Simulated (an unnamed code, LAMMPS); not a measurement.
# Which site? a vacancy of B in glassy 62SiO2-21B2O3-8Na2O-8MgO (mol %) (80 atoms): runs compared

At which site of glassy 62SiO2-21B2O3-8Na2O-8MgO (mol %) (80 atoms) does a vacancy of B cost least, and what about the site decides it?

Computed with the unnamed code: Kohn-Sham DFT, PBEsol, PAW (set soft_2), plane waves.

**1. The cell as built**

The cell holds 80 atoms: 15 Si, 10 B, 4 Na, 2 Mg and 49 O. Cell: a = 9.886 Å, b = 9.886 Å, c = 9.886 Å, α = 90.0°, β = 90.0°, γ = 90.0°. 80 atoms (15 Si, 10 B, 4 Na, 2 Mg, 49 O) placed at random at 2.23 g/cm³, melted at 3000 K for 20 ps at fixed volume with the Buckingham and Coulomb pair potential of Guillot and Sator (Geochim. Cosmochim. Acta 71, 1249 (2007)) with the boron terms of Wang et al. (J. Non-Cryst. Solids 498, 294 (2018)). Quenched from 3000 K to 300 K at 50 K/ps and fixed volume, held 10 ps at zero pressure, then minimised at fixed cell.

What the set-up can't give: The quench rate of 50 K/ps far exceeds what a furnace or splat quench reaches, so expect more defects and frozen-in strain than in a real sample. The starting topology of bonds comes from the classical model, and needn't be the one that DFT or experiment would give. Only the Γ point is sampled, in a cell whose shortest periodic width is 10 Å.

**2. The reference run**

The reference is a single point at the end of the relaxation.

Every defect cell starts from the geometry of this run and is relaxed in the fixed cell.

Its input, with most atom lines left out:

```yaml
crystal:
  lattice:
    - [9.88574, 0.0, 0.0]
    - [0.0, 9.88574, 0.0]
    - [0.0, 0.0, 9.88574]
  atoms:
    - { symbol: Si, position: [0.98316, 0.9036, 0.31007] }
    - { symbol: Si, position: [0.43033, 0.71525, 0.52146] }
    - { symbol: Si, position: [0.46003, 0.98962, 0.33945] }
    - { symbol: Si, position: [0.62398, 0.26123, 0.35744] }
    - { symbol: Si, position: [0.3115, 0.95761, 0.77918] }
    - { symbol: Si, position: [0.76965, 0.20112, 0.08379] }
    - { symbol: Si, position: [0.06906, 0.30882, 0.11464] }
    [... atom lines 8 to 80 left out ...]
kpoints:
  mp_grid: { grid: [1, 1, 1] }
hamiltonian:
  xc: pbesol
scf:
  occupations: { method: fixed }
output:
  forces: true
  stress: true
  populations: intrinsic
  dos:
    method: { smearing: { sigma: 0.15 } }
    de: 0.1
    projected: { site_lists: { B: [B], Mg: [Mg], Na: [Na], O: [O], Si: [Si] } }
  eigenvalues: true
  write_density: true
  write_potential: true
  volumetric_format: npy
```

- free energy per atom: -601.7028 eV/atom
- r.m.s. force component: 0.00928 eV/Å
- pressure: -0.8734 GPa

Filled and empty levels are parted by 4.04 eV (at Γ alone); a semilocal functional tends to put such gaps too low. In a disordered cell it changes from sample to sample, and tail or defect levels can set it.

**3. The runs**

Each row is one run, on 4 threads of Arm Neoverse V1, shared host. The free energy is the program's total, comparable only between runs with the same functional, potentials and atoms.

| run | atoms | outcome | ionic steps, all passes | free energy (eV) | time | host memory (GiB) |
| --- | --- | --- | --- | --- | --- | --- |
| Single point at the start | 80 | converged | - | -48132.610 | 8.1 s | 1.1 |
| Relaxation | 80 | converged | 16 | -48136.227 | 95 s | 1.1 |
| Single point at the relaxed geometry | 80 | converged | - | -48136.227 | 13 s | 1.2 |
| Vacancy of B, site B25 | 79 | converged | 40 | -47974.300 | 14 min | 1.9 |
| Vacancy of B, site B19 | 79 | converged | 24 | -47974.191 | 8.3 min | 1.9 |
| Vacancy of B, site B17 | 79 | converged | 24 | -47975.395 | 10 min | 1.9 |
| Vacancy of B, site B21 | 79 | converged | 27 | -47974.143 | 9.7 min | 1.9 |
| Vacancy of B, site B22 | 79 | converged | 35 | -47976.133 | 13 min | 1.9 |

The surroundings of site B22, the cheapest one, after relaxation: 13 atoms, nearest first, with positions taken from that point. Atoms keep their numbers of the cell before the removal, where the removed atom was number 22.

| atom | x | y | z | distance (Å) | bonds | moment (μB) |
| --- | --- | --- | --- | --- | --- | --- |
| Mg31 | -0.43 | 0.54 | -0.58 | 0.90 | 4 | 0.00 |
| O62 | 1.23 | -0.47 | -0.61 | 1.45 | 2 | 0.04 |
| O61 | -0.21 | 1.84 | 0.93 | 2.07 | 2 | 0.35 |
| O52 | -1.89 | -0.80 | -0.76 | 2.19 | 2 | 0.43 |
| O56 | -0.97 | 1.20 | -2.36 | 2.82 | 3 | 0.01 |
| O48 | -1.84 | 0.34 | 2.22 | 2.90 | 2 | 0.00 |
| Si8 | 2.78 | -0.67 | -0.77 | 2.96 | 4 | 0.00 |
| Si1 | -0.74 | 1.52 | 2.45 | 2.97 | 4 | 0.00 |
| O55 | 0.33 | -2.94 | 0.80 | 3.07 | 2 | 0.00 |
| B16 | 0.93 | -2.60 | 1.98 | 3.39 | 3 | 0.00 |
| O33 | -2.34 | 2.56 | 0.08 | 3.47 | 2 | 0.33 |
| O46 | 0.50 | 0.94 | 3.39 | 3.55 | 2 | 0.01 |
| B23 | -3.14 | -1.15 | -1.29 | 3.59 | 4 | -0.01 |

The column of bonds counts only the pairs O-Si within 2.08 Å, O-B within 1.83 Å, O-Na within 2.83 Å, O-Mg within 2.42 Å; other neighbours, such as metal atoms beside each other in a compound, aren't counted, and periodic images can show an atom twice.

**4. The sites compared**

All these cells hold the same atoms, so their energies can be compared with no chemical potential.

| site | neighbours | mean distance (Å) | atoms within 6 Å | energy over the best site (eV) | before relaxation (eV) | gain on relaxing (eV) | moment (μB) |
| --- | --- | --- | --- | --- | --- | --- | --- |
| B22 | O3 | 1.39 | 76 | 0.00 | 0.05 | 3.62 | 3.0 |
| B17 | O3 | 1.37 | 76 | 0.74 | 0.24 | 3.07 | 1.0 |
| B25 | O3 | 1.38 | 77 | 1.83 | 0.09 | 1.83 | 3.0 |
| B19 | O4 | 1.50 | 79 | 1.94 | 0.39 | 2.02 | 3.0 |
| B21 | O3 | 1.37 | 78 | 1.99 | 0.00 | 1.58 | 3.0 |

Neighbours are those of the relaxed host within 1.83 Å (O-B); other pairs aren't counted.

**5. Findings**

The cheapest site is B22 (3 neighbours, O3); the dearest, B21 (3 neighbours, O3), costs 2.0 eV more. By coordination the energies over the best site are 0.00 to 1.99 eV with 3 neighbours and 1.94 eV with 4 neighbours. The chemistry differs between sites, which can decide the order more than coordination does: at B22 Mg moved to within 0.9 Å of the empty place; at B17 an O–O bond under 1.6 Å formed. At B22 (largest move 2.3 Å), B17 (largest move 1.9 Å) and B21 (largest move 1.9 Å) other atoms changed place, so the end state is more than the plain defect. Relaxation changes the order: the best site before relaxing was B21.

**Limits.** Defects are neutral and interact with their images. The reference ran with fixed occupations, but 5 of the 5 defect cells with fermi-dirac smearing of 0.025 eV, spin polarised. In a disordered cell the relaxation can also rearrange atoms far from the site. In the spin-polarised runs the search for a state of lower energy was switched off. Only 5 of the 10 B sites were tried; unless symmetry makes the others alike to these, a cheaper one may exist. A local or semilocal functional tends to spread out the unpaired spin of such defects. Sites that ended on different moments differ in electronic state too.

The DFT runs together took 56 min of wall time.

[Logs are printed without paths, hosts, clocks, repeated set-up lines and the standing remarks that a program may print on its own settings, such as how far it seeks lower states.]

[Hosts, paths, dates, database ids (printed as entryN), source tags and the programs' standing remarks are cut or masked in the printed files.]
